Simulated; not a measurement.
**Work function of Al(100): what the settings cost and change**

Aim: the work function of Al(100) across levels of theory at one geometry.

Program: an electronic-structure code. Level of theory: plane-wave DFT, PBE, built-in PAW, in the first sound run; inputs show where later runs differ. Results are calculated unless marked as measured.

**Measured values to reproduce.**

“Properties of real metallic surfaces: Effects of density functional semilocality and van der Waals nonlocality” (2017, arxiv:1702.08515) quotes from earlier work for Al (clean (100) face, a compiled value): work function (clean (100) face, a compiled value) 4.32 eV.

### 1. The structure

The cell holds 7 atoms: 7 Al. Its edges and angles: a = 2.864 Å, b = 2.864 Å, c = 30.150 Å, α = 90.0°, β = 90.0°, γ = 90.0°. Vacuum lies along c.

Structure file:

```cif
data_structure
_symmetry_space_group_name_H-M 'P 1'
_symmetry_Int_Tables_number 1
_cell_length_a 2.8638
_cell_length_b 2.8638
_cell_length_c 30.1500
_cell_angle_alpha 90.000
_cell_angle_beta 90.000
_cell_angle_gamma 90.000
_cell_volume 247.27
loop_
_atom_site_label
_atom_site_type_symbol
_atom_site_fract_x
_atom_site_fract_y
_atom_site_fract_z
_atom_site_occupancy
Al1 Al 0.00000 0.00000 0.29851 1
Al2 Al 0.50000 0.50000 0.36567 1
Al3 Al 0.00000 0.00000 0.43284 1
Al4 Al 0.50000 0.50000 0.50000 1
Al5 Al 0.00000 0.00000 0.56716 1
Al6 Al 0.50000 0.50000 0.63433 1
Al7 Al 0.00000 0.00000 0.70149 1
```

### 2. Slab, setting PBE, built-in PAW (420 eV)

A work function rests on the faint tail of the density, so the SCF threshold is tight. PBE on the default files comes first; the next runs keep the geometry and change functional or files, each at the cutoff that its files recommend; a relaxation and, for heavy metals, spin-orbit coupling close the ladder.

File input.yaml:

```yaml
crystal:
  lattice:
    - [2.8637824638, 0.0, 0.0]
    - [0.0, 2.8637824638, 0.0]
    - [0.0, 0.0, 30.15]
  atoms:
    - { symbol: Al, position: [0.0, 0.0, 0.2985074627] }
    - { symbol: Al, position: [0.5, 0.5, 0.3656716418] }
    - { symbol: Al, position: [0.0, 0.0, 0.4328358209] }
    - { symbol: Al, position: [0.5, 0.5, 0.5] }
    - { symbol: Al, position: [0.0, 0.0, 0.5671641791] }
    - { symbol: Al, position: [0.5, 0.5, 0.6343283582] }
    - { symbol: Al, position: [0.0, 0.0, 0.7014925373] }
kpoints:
  mp_grid: { grid: [14, 14, 1] }
hamiltonian:
  xc: pbe
scf:
  occupations: { method: fermi_dirac, width: 0.1 }
  convergence: { dr2_threshold: 1.0e-09 }
efield:
  axis: 3
  dipole_correction: true
  ramp_position: 0.97
  ramp_width: 0.06
output:
  write_potential: true
  write_density: true
  volumetric_format: npy
  elf: true
```

The run is started by

```
dft run input.yaml --threads 2 --pin off --max-ram 3072MiB --backend cpu --events-out ev --progress --plain --runs-dir out
```

Numbers of over 12 decimals in the logs are rounded to 6 here.

Output:

```text
Engine: dft, x86_64-unknown-linux-gnu
Pseudopotentials: kind: paw
Pseudopotential: Al, paw, valence charge 3, recommended cutoff 420 eV (normal), Al.paw
Functional definition: PBE
  parameter kappa = 0.804
  parameter beta = 0.066725
  exchange = pbe_x(kappa = kappa, mu = beta*pi^2/3)
  correlation = pbe_c(beta = beta)
Crystal: 7 atoms, lattice volume = 247.268 Å³
Basis set: ecut = 420 eV, 4833 PW (Γ)
Bands: 18, of which v1, the nominal top of the filled ones, is band 11 counted from 1 (10 counted from 0)
Symmetry: 8 space group operations
k-points: 36 of 196
Non-local potential: Al, projectors of the file, l = 0: 2, l = 1: 2, l = 2: 1
PAW form: soft (Blöchl's): semilocal exchange-correlation on the pseudo side does not see the compensation charge
PAW one-centre angular grid: Al, 110 points (default); XC on 64 Gauss nodes
Initial density: superposition of atomic densities (neutral atoms: chi_scale 0, normalization atom), corrected by the library's trained network
Initial wavefunctions: pseudopotential atomic-orbital guess
Functional: x = pbe(κ = 0.804, μ = 0.219515), c = pbe(β = 0.066725)
SCF iter   1: F=—  HF=-3761.584841 eV  |F-HF|=—  |Δ(HF+E_count)|=         —  Δρ=1.40e-3  dr2=1.46e-1  ethr=1.77e-3  p=0.000 e·Å  D=4.40e-14 V/Å  ΔV_dip=-0.00 eV  dr2_dipole=4.65e-8  V_vac-E_F(+/−)=4.08/4.08 eV  ⟨swp⟩=8.8  Hψ=4746  notcnv=0
efield: sawtooth ramp at fractional position 0.9700 (set: `efield.ramp_position`, or a place that a band, a saddle search or an elastic batch's reference lends), width 0.0600; the density the first Hamiltonian is built on has a dipole p = 0.000 e·Å; the dipole correction subtracts the counter field D = 4.40e-14 V/Å, which shifts the + side's vacuum level by -0.00 eV against the − side's; the planar-averaged density in the ramp window peaks in size at 9.8e-6 e/Å³
preconditioner: auto → LDOS  [metal: Δε(μ)=0.038 eV  Ē_g=6.662 eV  σ=0.100 eV  W_gap=0.10  n_scr=16 (ndim 8)  ℏωp=10.8 eV  f_vac=0.440  D(μ)=3.42/eV (n_scr^D=14)  β→1.0]
SCF iter   2: F=—  HF=-3761.579670 eV  |F-HF|=—  |Δ(HF+E_count)|=   5.17e-3  Δρ=4.42e-4  dr2=6.48e-4  ethr=6.94e-4  p=-0.000 e·Å  D=-1.27e-5 V/Å  ΔV_dip=0.00 eV  dr2_dipole=1.20e-8  V_vac-E_F(+/−)=4.26/4.26 eV  ⟨swp⟩=1.4  Hψ=987  notcnv=0  defer=6
SCF iter   3: F=—  HF=-3761.579863 eV  |F-HF|=—  |Δ(HF+E_count)|=   1.93e-4  Δρ=1.02e-4  dr2=1.92e-4  ethr=3.08e-6  p=-0.000 e·Å  D=-1.16e-7 V/Å  ΔV_dip=0.00 eV  dr2_dipole=1.67e-10  V_vac-E_F(+/−)=4.25/4.25 eV  ⟨swp⟩=2.5  Hψ=1200  notcnv=0  defer=6
SCF iter   4: F=—  HF=-3761.579856 eV  |F-HF|=—  |Δ(HF+E_count)|=   6.96e-6  Δρ=3.00e-5  dr2=2.74e-5  ethr=9.13e-7  p=-0.000 e·Å  D=-6.90e-8 V/Å  ΔV_dip=0.00 eV  dr2_dipole=7.53e-11  V_vac-E_F(+/−)=4.25/4.25 eV  ⟨swp⟩=1.5  Hψ=775  notcnv=0  defer=6
SCF iter   5: F=—  HF=-3761.579860 eV  |F-HF|=—  |Δ(HF+E_count)|=   3.96e-6  Δρ=6.25e-6  dr2=3.89e-7  ethr=1.30e-7  p=0.000 e·Å  D=1.62e-7 V/Å  ΔV_dip=-0.00 eV  dr2_dipole=2.25e-12  V_vac-E_F(+/−)=4.24/4.24 eV  ⟨swp⟩=1.7  Hψ=709  notcnv=0  defer=6
SCF iter   6: F=—  HF=-3761.579867 eV  |F-HF|=—  |Δ(HF+E_count)|=   7.83e-6  Δρ=1.85e-6  dr2=1.64e-8  ethr=1.85e-9  p=0.000 e·Å  D=5.73e-9 V/Å  ΔV_dip=-0.00 eV  dr2_dipole=8.89e-15  V_vac-E_F(+/−)=4.24/4.24 eV  ⟨swp⟩=2.3  Hψ=1122  notcnv=0  defer=6
SCF iter   7: F=—  HF=-3761.579867 eV  |F-HF|=—  |Δ(HF+E_count)|=   1.58e-8  Δρ=3.18e-7  dr2=1.00e-9  ethr=4.76e-12  p=0.000 e·Å  D=6.67e-9 V/Å  ΔV_dip=-0.00 eV  dr2_dipole=6.19e-14  V_vac-E_F(+/−)=4.24/4.24 eV  ⟨swp⟩=10.0  Hψ=2880  notcnv=0
SCF iter   8: F=-3761.579867 eV  HF=-3761.579867 eV  |F-HF|=5.78e-11  |Δ(HF+E_count)|=  8.67e-10  Δρ=8.51e-8  dr2=8.21e-11  ethr=4.76e-12  p=0.000 e·Å  D=1.65e-9 V/Å  ΔV_dip=-0.00 eV  dr2_dipole=4.50e-15  V_vac-E_F(+/−)=4.24/4.24 eV  ⟨swp⟩=2.3  Hψ=1175  notcnv=0
SCF 1 converged in 8 iterations: F = -3761.579867 eV  dr2 = 8.21e-11
  greatest PAW one-centre occupation: 0.477 electrons in one spin orbital (limit 2), on the Al atom at site 6 (counted from 0), in its partial waves of l = 0
WARN: The output density's exchange-correlation potential varies sharply where the density is thin. Do not read a vacuum level from v_tot or v_xc, or from such a field of the output density. On a cell that repeats whose density bears no net charge and no dipole along the vacuum's axis use v_es (v_loc + v_h of the components); under efield.dipole_correction with no amplitude use v_es + v_field, which holds any externa [...]
SCF converged after 8 iterations
Free energy (F): -3761.579867 eV
Harris-Foulkes:  -3761.579867 eV  (|F-HF|=5.78e-11)
Internal energy: -3761.470161 eV  (E = F + TS)
E sigma→0 (E₀):  -3761.525014 eV
Entropy (-TS):   -0.109706 eV (-15.672 meV/atom)
Fermi energy:    1.499899 eV
Dipole field:    D = -0.000000 V/Å  (p = -0.000000 e·Å, saw-weighted, corrected)
Work function:   Φ+ = 4.2446 eV   Φ− = 4.2446 eV
Levels:          The Fermi level and band energies are counted from a zero that moves with the ramp; work functions are not
--- Per-component energies (eV) ---
  E_band       = -57.021807
  E_kinetic    = 153.890534
  E_local      = -6788.627543  (includes V_loc(G=0)·N_el)
  E_nonlocal   = 72.861917
  E_hartree    = 3364.396677
  E_xc         = -275.007839
  E_vxc        = -198.492892  (∫ρ·V_xc dr)
  E_paw        = -3271.122756  (= ΣΔE_a)
  E_vpaw       = -25.446982  (= ΣTr[D̂ρ^β])
  E_aug_tail   = -0.000015  (compensation charges beyond the density's cutoff)
  E_efield     = 0.000000  (sawtooth field / dipole correction)
  E_vefield    = 0.000000  (∫n·V_field dr)
  E_ewald      = 2982.138865
  E_smearing   = -0.109706  (= −TS)
  E_closure    = 0.000000  (closes the sum)
  Σ components = -3761.579867   (vs F -3761.579867, Δ=0.00e0)
--- Band table (eV; the first three rows and the last of 36) ---
  k-point 0: bands = [... 7 lower, -0.7572, 1.8069, 3.7153, 5.0360, 5.7702, 5.9586, 6.8741, 7.1835, ... 3 higher]
  k-point 1: bands = [... 7 lower, -0.6722, 1.8915, 3.7970, 5.1175, 5.1904, 5.6166, 5.8764, 6.0432, ... 3 higher]
  k-point 2: bands = [... 7 lower, -0.4172, 2.1278, 3.2370, 3.5835, 4.1344, 4.4037, 5.4080, 5.4551, ... 3 higher]
  k-point 35: bands = [... 7 lower, 0.0676, 0.4531, 0.5934, 0.9820, 0.9820, 1.1310, 1.5837, 2.2548, ... 3 higher]
```

It took 19 s on 2 threads of AMD EPYC 7R43, shared host; peak memory 0.53 GiB; 28 s of CPU time.

The column dr2 measures how far the density is from self-consistency, as an energy; F and HF (Harris–Foulkes) agree once it is small.

This step gave:

- energy at zero smearing: -3761.5250 eV
- work function, upper face: 4.245 eV

Running mean over 2.025 Å of the planar mean; the ramp of the sawtooth is left out. The electron's electrostatic potential energy less the Fermi level by z:

```tsv
z (Å)	electron's electrostatic potential energy less the Fermi level (eV)
3.5	4.24
4.0	4.24
4.5	4.24
5.0	4.24
5.5	4.23
6.0	4.18
6.5	4.02
7.0	3.47
7.5	1.86
8.0	-0.517
8.5	-2.82
9.0	-4.17
9.5	-4.51
10.0	-4.58
10.5	-4.61
11.0	-4.63
11.5	-4.63
12.0	-4.63
12.5	-4.62
13.0	-4.61
13.5	-4.60
14.0	-4.60
14.5	-4.59
15.0	-4.59
15.5	-4.59
16.0	-4.60
16.5	-4.60
17.0	-4.60
17.5	-4.62
18.0	-4.63
18.5	-4.63
19.0	-4.63
19.5	-4.62
20.0	-4.59
20.5	-4.54
21.0	-4.33
21.5	-3.38
22.0	-1.24
22.5	1.17
23.0	3.13
23.5	3.92
24.0	4.15
24.5	4.22
25.0	4.24
25.5	4.24
26.0	4.24
26.5	4.24
```

Electrostatic potential energy in the ca plane at fractional y = 0.000, with atoms of Al within 0.2 Å of it. With pseudopotentials it is smooth inside the atoms' cores, unlike the true potential.

Ten even steps from '0' (-16 eV) to '9' (6 eV), each cell a mean:
```
58888611420588987203304789873033037999999999
78888740002688887510016888885100158999999999
88878875446788788754467887887644579999999999
88778887778887778877778877788777789999999999
88778876667887788876678877788766789999999999
78888762114788888631147888886311368999999999
68888720110588887301105788874011047999999999
58998612540478987115403789872055027899999999
```
Columns run along c (16.0 Å, from fractional 0.34 to 0.87 of the cell; values clipped at the 3rd and 97th percentile), rows up along a (2.9 Å). Atoms in or near the plane, at fractional coordinates: Al at (0.43, 0.00), Al at (0.57, 0.00), Al at (0.70, 0.00).

Valence density in the ca plane at fractional y = 0.000, with atoms of Al within 0.2 Å of it. It is the smooth field of the valence electrons, not physical close to the nuclei.

Ten even steps from '0' (0.00 e/Å³) to '9' (0.22 e/Å³), each cell a mean:
```
86556885347975568853369765678633574200000000
87767898679976678987799776789977863100000000
88888899999888888999998888889999853100000000
88998889998889988899998889988999742100000000
88888899999888888899998888888999752100000000
88777899899987778998899877789998863100000000
87666896458976668974589766679755664100000000
86556884336875567853358755578533564200000000
```
Columns run along c (16.0 Å, from fractional 0.34 to 0.87 of the cell), rows up along a (2.9 Å). Atoms in or near the plane, at fractional coordinates: Al at (0.43, 0.00), Al at (0.57, 0.00), Al at (0.70, 0.00).

ELF in the ca plane at fractional y = 0.000, with atoms of Al within 0.2 Å of it. It is the smooth field of the valence electrons, not physical close to the nuclei.

Ten even steps from '0' (0.00) to '9' (0.81), each cell a mean:
```
54334651103653235511126533355212399852000000
65545675236754456753367544566544899641000000
76666677777766667777777666667789997521000000
77776677777777777777777677777789986420000000
77766677777776677777777667777789987420000000
66555676567765556775577655667767998631000000
65434662014653346630146543456311599742000000
54323541212643235512215532354134299852000000
```
Columns run along c (16.0 Å, from fractional 0.34 to 0.87 of the cell), rows up along a (2.9 Å). Atoms in or near the plane, at fractional coordinates: Al at (0.43, 0.00), Al at (0.57, 0.00), Al at (0.70, 0.00).

The work function is 4.245 eV.

### 3. Slab

This step: plane-wave DFT, LDA, built-in PAW.

Edit input.yaml of step 2 so:

```diff
@@ -16,3 +16,3 @@
 hamiltonian:
-  xc: pbe
+  xc: lda
 scf:
@@ -29,2 +29 @@
   volumetric_format: npy
-  elf: true
```

Output:

```text
[...]
Crystal: 7 atoms, lattice volume = 247.268 Å³
Basis set: ecut = 420 eV, 4833 PW (Γ)
Bands: 18, of which v1, the nominal top of the filled ones, is band 11 counted from 1 (10 counted from 0)
Symmetry: 8 space group operations
k-points: 36 of 196
[...]
k-point 0: bands = [... 7 lower, -0.9073, 1.6206, 3.5150, 4.8952, 5.7213, 5.9036, 6.7412, 6.9716, ... 3 higher]
  k-point 1: bands = [... 7 lower, -0.8226, 1.7058, 3.5982, 4.9723, 5.0142, 5.4406, 5.8197, 5.9876, ... 3 higher]
  k-point 2: bands = [... 7 lower, -0.5686, 1.9485, 3.0500, 3.4188, 3.9192, 4.2246, 5.2632, 5.2668, ... 3 higher]
  k-point 35: bands = [... 7 lower, -0.1222, 0.2686, 0.4015, 0.8289, 0.8289, 0.9603, 1.3660, 2.1078, ... 3 higher]
[key lines of the parts left out:]
SCF converged after 7 iterations
Free energy (F): -3588.973571 eV
Fermi energy:    1.330670 eV
Dipole field:    D = 0.000000 V/Å  (p = 0.000000 e·Å, saw-weighted, corrected)
Work function:   Φ+ = 4.3892 eV   Φ− = 4.3892 eV
```

Elapsed: 18 s, on 2 threads; peak memory 0.5 GiB.

The work function is 4.389 eV, +0.145 eV from the run “PBE, built-in PAW (420 eV)”, at 1.0 times its CPU time.

### 4. Slab

This step: plane-wave DFT, PBEsol, built-in PAW.

Edit input.yaml of step 3 so:

```diff
@@ -16,3 +16,3 @@
 hamiltonian:
-  xc: lda
+  xc: pbesol
 scf:
```

Output:

```text
[...]
Crystal: 7 atoms, lattice volume = 247.268 Å³
Basis set: ecut = 420 eV, 4833 PW (Γ)
Bands: 18, of which v1, the nominal top of the filled ones, is band 11 counted from 1 (10 counted from 0)
Symmetry: 8 space group operations
k-points: 36 of 196
[...]
k-point 0: bands = [... 7 lower, -0.8082, 1.7465, 3.6672, 5.0470, 5.7968, 5.9455, 6.8311, 7.1380, ... 3 higher]
  k-point 1: bands = [... 7 lower, -0.7232, 1.8311, 3.7486, 5.1110, 5.1542, 5.5674, 5.8986, 6.0289, ... 3 higher]
  k-point 2: bands = [... 7 lower, -0.4682, 2.0673, 3.1844, 3.5298, 4.0866, 4.3490, 5.4001, 5.4186, ... 3 higher]
  k-point 35: bands = [... 7 lower, 0.0104, 0.3954, 0.5351, 0.9338, 0.9338, 1.0720, 1.5225, 2.1896, ... 3 higher]
[key lines of the parts left out:]
SCF converged after 7 iterations
Free energy (F): -3670.727102 eV
Fermi energy:    1.448053 eV
Dipole field:    D = -0.000000 V/Å  (p = -0.000000 e·Å, saw-weighted, corrected)
Work function:   Φ+ = 4.2937 eV   Φ− = 4.2937 eV
```

Wall time 17 s (2 threads); peak memory 0.53 GiB; 27 s of CPU time.

The work function is 4.294 eV, +0.049 eV from the run “PBE, built-in PAW (420 eV)”, at 0.97 times its CPU time.

### 5. Slab

This step: plane-wave DFT, RPBE, built-in PAW.

Edit input.yaml of step 4 so:

```diff
@@ -16,3 +16,3 @@
 hamiltonian:
-  xc: pbesol
+  xc: rpbe
 scf:
```

Output:

```text
[...]
Crystal: 7 atoms, lattice volume = 247.268 Å³
Basis set: ecut = 420 eV, 4833 PW (Γ)
Bands: 18, of which v1, the nominal top of the filled ones, is band 11 counted from 1 (10 counted from 0)
Symmetry: 8 space group operations
k-points: 36 of 196
[...]
k-point 0: bands = [... 7 lower, -0.6899, 1.8955, 3.7949, 5.0394, 5.7397, 5.9936, 6.9292, 7.1948, ... 3 higher]
  k-point 1: bands = [... 7 lower, -0.6047, 1.9796, 3.8758, 5.1243, 5.2688, 5.6825, 5.8623, 6.0780, ... 3 higher]
  k-point 2: bands = [... 7 lower, -0.3493, 2.2105, 3.3268, 3.6552, 4.2252, 4.4849, 5.4139, 5.5410, ... 3 higher]
  k-point 35: bands = [... 7 lower, 0.1661, 0.5470, 0.6917, 1.0487, 1.0487, 1.2134, 1.6970, 2.3201, ... 3 higher]
[key lines of the parts left out:]
SCF converged after 7 iterations
Free energy (F): -3782.244705 eV
Fermi energy:    1.579191 eV
Dipole field:    D = -0.000000 V/Å  (p = -0.000000 e·Å, saw-weighted, corrected)
Work function:   Φ+ = 4.1830 eV   Φ− = 4.1830 eV
```

Wall time 17 s (2 threads); peak memory 0.53 GiB; 27 s of CPU time.

The work function is 4.183 eV, -0.062 eV from the run “PBE, built-in PAW (420 eV)”, at 0.98 times its CPU time.

### 6. Run

This step: plane-wave DFT, r2SCAN, built-in PAW.

Edit input.yaml of step 5 so:

```diff
@@ -16,3 +16,3 @@
 hamiltonian:
-  xc: rpbe
+  xc: r2scan
 scf:
```

Output:

```text
[...]
Crystal: 7 atoms, lattice volume = 247.268 Å³
Basis set: ecut = 500 eV, 6301 PW (Γ), exchange–correlation on 96×96×900 points (64 copies of the dense FFT grid, shifted against one another)
Bands: 18, of which v1, the nominal top of the filled ones, is band 11 counted from 1 (10 counted from 0)
Symmetry: 8 space group operations
k-points: 36 of 196
[...]
k-point 0: bands = [... 7 lower, -0.9827, 1.8086, 3.8725, 5.3412, 6.0608, 6.1262, 7.0976, 7.4512, ... 3 higher]
  k-point 1: bands = [... 7 lower, -0.8914, 1.8957, 3.9526, 5.3672, 5.4436, 5.8422, 6.1711, 6.2084, ... 3 higher]
  k-point 2: bands = [... 7 lower, -0.6178, 2.1215, 3.3569, 3.6437, 4.3610, 4.5513, 5.6851, 5.7305, ... 3 higher]
  k-point 35: bands = [... 7 lower, 0.0085, 0.3858, 0.5623, 0.8696, 0.8696, 1.0525, 1.6800, 2.2022, ... 3 higher]
[key lines of the parts left out:]
SCF converged after 10 iterations
Free energy (F): -3781.742190 eV
Fermi energy:    1.464303 eV
Dipole field:    D = 0.000017 V/Å  (p = 0.000023 e·Å, saw-weighted, corrected)
Work function:   Φ+ = 4.3346 eV   Φ− = 4.3352 eV
```

Elapsed: 37 s, on 2 threads; peak memory 0.93 GiB.

The work function is 4.335 eV, +0.090 eV from the run “PBE, built-in PAW (420 eV)”, at 2.4 times its CPU time.

### 7. Slab

This step: plane-wave DFT, PBE, JTH PAW.

Edit input.yaml of step 6 so:

```diff
@@ -16,3 +16,4 @@
 hamiltonian:
-  xc: r2scan
+  xc: pbe
+  pseudopotentials: { kind: paw, source: jth }
 scf:
```

Output:

```text
[...]
k-point 0: bands = [... 7 lower, -0.7670, 1.8045, 3.7160, 5.0354, 5.7686, 5.9341, 6.9074, 7.1761, ... 3 higher]
  k-point 1: bands = [... 7 lower, -0.6818, 1.8892, 3.7979, 5.1178, 5.1945, 5.6228, 5.8750, 6.0198, ... 3 higher]
  k-point 2: bands = [... 7 lower, -0.4263, 2.1259, 3.2353, 3.5852, 4.1338, 4.4068, 5.4073, 5.4601, ... 3 higher]
  k-point 35: bands = [... 7 lower, 0.0652, 0.4522, 0.5908, 0.9768, 0.9768, 1.1305, 1.5802, 2.2548, ... 3 higher]
[key lines of the parts left out:]
SCF converged after 8 iterations
Free energy (F): -3761.191512 eV
Fermi energy:    1.495698 eV
Dipole field:    D = -0.000000 V/Å  (p = -0.000000 e·Å, saw-weighted, corrected)
Work function:   Φ+ = 4.2484 eV   Φ− = 4.2484 eV
```

Run time: 42 s. Hardware: 2 threads; peak memory 0.67 GiB.

The work function is 4.248 eV, +0.004 eV from the run “PBE, built-in PAW (420 eV)”, at 1.9 times its CPU time.

### 8. Slab

This step: plane-wave DFT, PBE, norm-conserving.

Edit input.yaml of step 7 so:

```diff
@@ -17,3 +17,3 @@
   xc: pbe
-  pseudopotentials: { kind: paw, source: jth }
+  pseudopotentials: { kind: nc }
 scf:
```

Output:

```text
[...]
Crystal: 7 atoms, lattice volume = 247.268 Å³
Basis set: ecut = 544.227725 eV, 7195 PW (Γ)
Bands: 18, of which v1, the nominal top of the filled ones, is band 11 counted from 1 (10 counted from 0)
Symmetry: 8 space group operations
k-points: 36 of 196
[...]
k-point 0: bands = [... 7 lower, -0.7696, 1.8002, 3.7120, 5.0327, 5.7651, 5.9765, 6.9012, 7.1892, ... 3 higher]
  k-point 1: bands = [... 7 lower, -0.6845, 1.8849, 3.7939, 5.1149, 5.1900, 5.6181, 5.8714, 6.0608, ... 3 higher]
  k-point 2: bands = [... 7 lower, -0.4292, 2.1217, 3.2306, 3.5808, 4.1296, 4.4022, 5.4046, 5.4557, ... 3 higher]
  k-point 35: bands = [... 7 lower, 0.0594, 0.4469, 0.5852, 0.9741, 0.9741, 1.1259, 1.5742, 2.2505, ... 3 higher]
[key lines of the parts left out:]
SCF converged after 8 iterations
Free energy (F): -1170.067403 eV
Fermi energy:    1.491564 eV
Dipole field:    D = -0.000000 V/Å  (p = -0.000000 e·Å, saw-weighted, corrected)
Work function:   Φ+ = 4.2481 eV   Φ− = 4.2481 eV
```

The job ended after 32 s (2 threads; peak memory 0.53 GiB; 45 s of CPU time).

The work function is 4.248 eV, +0.004 eV from the run “PBE, built-in PAW (420 eV)”, at 1.6 times its CPU time.

[end of part 1 of 2]

[Logs are printed without paths, hosts, clocks, repeated set-up lines and the standing remarks that a program may print on its own settings, such as how far it seeks lower states.]

[Hosts, paths, dates, database ids (printed as entryN), source tags and the programs' standing remarks are cut or masked in the printed files.]

[Maps of the electrostatic potential energy from the program leave out the sawtooth potential of an applied field or a dipole correction, so their vacuum need not be flat; planar profiles and work functions include it.]
